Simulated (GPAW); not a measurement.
# Dielectric function and optical constants of Cu3Au (Auricupride)

Aim: the dielectric function of Cu3Au (Auricupride), and the optical constants that follow from it.

Main program and level: GPAW 26.7.0; DFT, PBE, plane-wave PAW (GPAW data sets), scalar-relativistic, RPA, optical limit.

This is a report of a sequence of runs, with most program output left out.

## 1. Set-up

Symmetry: Pm-3m, No. 221, cubic system. Conventional cell: a = 3.740 Å, b = 3.740 Å, c = 3.740 Å, α = 90.00°, β = 90.00°, γ = 90.00°. Nearest to Au lie 12 Cu at 2.64 Å. Cu has 8 Cu at 2.64 Å and 4 Au at 2.64 Å nearest. Farther neighbours are not listed.

## 2. Ground state

First the ground state: is it a metal or has it a gap?

This step: DFT, PBE, plane-wave PAW (GPAW data sets), scalar-relativistic, ground state (GPAW 26.7.0).

gs.py reads:

```python
from ase import Atoms
from ase.dft.bandgap import bandgap
from gpaw import GPAW, PW, FermiDirac

atoms = Atoms(['Au', 'Cu', 'Cu', 'Cu'],
              cell=[[3.740000000000, 0.000000000000, 0.000000000000],
                    [0.000000000000, 3.740000000000, 0.000000000000],
                    [0.000000000000, 0.000000000000, 3.740000000000]],
              scaled_positions=[[0.000000000000, 0.000000000000, 0.000000000000],
                                [0.500000000000, 0.500000000000, 0.000000000000],
                                [0.500000000000, 0.000000000000, 0.500000000000],
                                [0.000000000000, 0.500000000000, 0.500000000000]],
              pbc=[True, True, True])
atoms.calc = GPAW(mode=PW(500), xc='PBE', kpts={'size': (6, 6, 6), 'gamma': True},
                  occupations=FermiDirac(0.05), maxiter=150, txt='gs.txt')
print('energy (eV)', atoms.get_potential_energy())
print('Fermi level (eV)', atoms.calc.get_fermi_level())
print('valence electrons', atoms.calc.get_number_of_electrons())
print('gap (eV)', bandgap(atoms.calc, output=None)[0])
print('direct gap (eV)', bandgap(atoms.calc, direct=True, output=None)[0])
atoms.calc.write('gs.gpw')
```

Launch:

```
$ OMP_NUM_THREADS=1 python gs.py
```

Wall time 12 s (1 thread of Arm Neoverse V2, shared host); peak memory 0.16 GiB.

Read-outs, printed or worked out from the files:

- energy: -14.26 eV
- Fermi energy: 8.922 eV
- electrons: 44

There are states at the Fermi level within the smearing, so the occupations stay smeared and the carriers get a Drude term.

## 3. Bands for the response

The response needs many more empty bands than the density does.

This step: DFT, PBE, plane-wave PAW (GPAW data sets), scalar-relativistic, bands at fixed density (GPAW 26.7.0).

nscf.py reads:

```python
from ase.dft.bandgap import bandgap
from gpaw import GPAW, FermiDirac

calc = GPAW('gs.gpw').fixed_density(kpts={'size': (12, 12, 12), 'gamma': True}, nbands=68, convergence={'bands': 62},
                                    occupations=FermiDirac(0.05), txt='nscf.txt')
print('gap (eV)', bandgap(calc, output=None)[0])
print('direct gap (eV)', bandgap(calc, direct=True, output=None)[0])
print('top band over the Fermi level (eV)', min(calc.get_eigenvalues(kpt=k)[61] for k in range(len(calc.get_ibz_k_points()))) - calc.get_fermi_level())
calc.write('full.gpw', mode='all')
```

Launch:

```
$ OMP_NUM_THREADS=1 python nscf.py
```

The job ended after 2.3 min (1 thread; peak memory 0.31 GiB).

## 4. Dielectric function, RPA

Local fields let the induced charge screen the field inside the cell, which as a rule lowers ε, most along directions where the density is uneven.

This step: DFT, PBE, plane-wave PAW (GPAW data sets), scalar-relativistic, RPA, optical limit (GPAW 26.7.0).

df.py reads:

```python
from gpaw.response.df import DielectricFunction

df = DielectricFunction('full.gpw', frequencies={'type': 'nonlinear', 'domega0': 0.03, 'omega2': 8},
                        ecut=50,
                        eta=0.15,
                        nbands=62,
                        rate=0.05,
                        txt='df.txt')
for direction in ['x']:
    df.get_dielectric_function(xc='RPA', direction=direction, filename=f'df_{direction}.csv')
```

Launch:

```
$ OMP_NUM_THREADS=1 python df.py
```

Elapsed: 21 s, on 1 thread; peak memory 0.28 GiB.

Sum at mesh points, not converged in k. Im ε, E ∥ x against photon energy; read off at these points:

```tsv
photon energy (eV)	Im ε, E ∥ x
0.5	151
1.0	20.1
1.5	10.5
2.0	7.95
2.5	7.92
3.0	7.57
3.5	8.02
4.0	6.35
4.5	5.61
5.0	4.52
5.5	4.17
6.0	3.73
6.5	3.51
7.0	3.42
7.5	3.07
8.0	2.62
8.5	2.18
9.0	2.26
9.5	2.09
10.0	2.03
10.5	1.81
11.0	1.64
11.5	1.85
12.0	1.68
12.5	1.71
13.0	1.67
13.5	1.59
```

Values under 1 per cm are given as 1; sum at mesh points, not converged in k. The absorption coefficient, E ∥ x by photon energy:

photon energy (eV), log10 absorption coefficient, E ∥ x (1/cm) and a bar from the least value:
```
    0.492        5.9 #########
    1.010        5.9 #########
    1.486        5.9 ####
    1.985        5.8 
    2.508        5.9 #
    3.018        5.8 #
    3.510        5.9 #############
    3.980        5.9 #############
    4.516        6.0 ##############
    4.981        6.0 ###############
    5.515        6.0 ###################
    6.021        6.0 #################
    6.494        6.0 ###################
    6.985        6.0 #######################
    7.496        6.0 ########################
    8.026        6.0 #########################
    8.516        6.0 #####################
    9.023        6.0 #######################
    9.483        6.0 ######################
   10.026        6.0 #####################
   10.519        6.0 ########################
   11.029        6.0 ###################
   11.479        6.0 #######################
   12.023        6.0 ########################
   12.504        6.0 ##########################
   13.000        6.1 #############################
   13.512        6.1 ##############################
```

Sum at mesh points, not converged in k. Table of Im ε, E ∥ x by photon energy; read off at these points:

```tsv
photon energy (eV)	without local fields	with local fields
0.5	151	151
1.0	20.1	20.1
1.5	10.5	10.5
2.0	7.96	7.95
2.5	7.93	7.92
3.0	7.55	7.57
3.5	7.94	8.02
4.0	6.28	6.35
4.5	5.60	5.61
5.0	4.57	4.52
5.5	4.24	4.17
6.0	3.80	3.73
6.5	3.57	3.51
7.0	3.48	3.42
7.5	3.12	3.07
8.0	2.63	2.62
8.5	2.22	2.18
9.0	2.32	2.26
9.5	2.14	2.09
10.0	2.09	2.03
10.5	1.85	1.81
11.0	1.67	1.64
11.5	1.91	1.85
12.0	1.74	1.68
12.5	1.78	1.71
13.0	1.74	1.67
13.5	1.66	1.59
```

Sum at mesh points, not converged in k. The reflectivity at normal incidence, E ∥ x by photon energy; read off at these points:

```tsv
photon energy (eV)	reflectivity at normal incidence, E ∥ x (%)
0.5	93.7
1.0	93.0
1.5	84.9
2.0	71.5
2.5	58.6
3.0	46.3
3.5	50.2
4.0	45.8
4.5	41.0
5.0	39.4
5.5	39.9
6.0	33.5
6.5	32.8
7.0	33.4
7.5	32.6
8.0	32.5
8.5	27.8
9.0	25.8
9.5	23.3
10.0	20.2
10.5	23.1
11.0	17.7
11.5	17.6
12.0	17.6
12.5	16.9
13.0	17.8
13.5	17.9
```

Sum at mesh points, not converged in k. Loss function −Im 1/ε at q → 0, E ∥ x against energy loss; read off at these points:

```tsv
energy loss (eV)	loss function −Im 1/ε at q → 0, E ∥ x
0.50	0.00188
1.00	0.00446
1.50	0.0165
2.00	0.0469
2.50	0.0817
3.00	0.119
3.50	0.104
4.00	0.135
4.50	0.163
5.00	0.196
5.50	0.205
6.00	0.253
6.50	0.268
7.00	0.271
7.50	0.299
8.00	0.340
8.50	0.430
9.00	0.429
9.50	0.472
9.82	0.520
10.00	0.493
10.50	0.542
10.88	0.611
11.00	0.609
11.50	0.537
12.00	0.594
12.50	0.582
13.00	0.598
13.50	0.627
```

At chosen wavelengths:

```tsv
wavelength (nm)	n	k	R (%)	1/α
1550	1.98	10.257	93.0	12 nm
1064	1.00	6.685	91.8	13 nm
800	1.07	4.730	83.9	13 nm
450	1.45	2.491	52.4	14 nm
405	1.68	2.305	46.2	14 nm
365	1.75	2.437	48.1	12 nm
308	1.45	2.171	45.8	11 nm
```

In reflection the computed colour is faintly yellow: x = 0.336, y = 0.349, luminous reflectivity 64 %.

## 5. Summary of results

In words: At this level (PBE, RPA) Cu3Au is a metal. The mesh is too coarse to trust the carriers' weight, the reflectivity or the colour to better than tens of per cent. In reflection the computed colour is faintly yellow: x = 0.336, y = 0.349, luminous reflectivity 64 %. The carriers' damping of 0.05 eV is typed, not computed; it shapes the response at the lowest energies. Spin-orbit coupling is left out although heavy atoms are present. In this version of GPAW the matrix elements of the optical limit are incomplete, which can lower ε − 1 by up to a tenth where first-row anions or d states rule, and shift it by more in d metals. GPAW's carrier term has the form −ωp²/(ω + i·rate)², which damps like twice the rate and fails at low energy, so the curves leave the lowest energies out. The sum runs over mesh points 0.14 Å⁻¹ apart with no interpolation, so peaks are partly noise of the mesh, and the Drude plasma energy, a sum over the Fermi surface, isn't converged.

[Machine, clock and banner lines and Python warnings are left out of the logs.]

[Logs are printed without paths, hosts, clocks, repeated set-up lines and the standing remarks that a program may print on its own settings, such as how far it seeks lower states.]

[Hosts, paths, dates, database ids (printed as entryN), source tags and the programs' standing remarks are cut or masked in the printed files.]
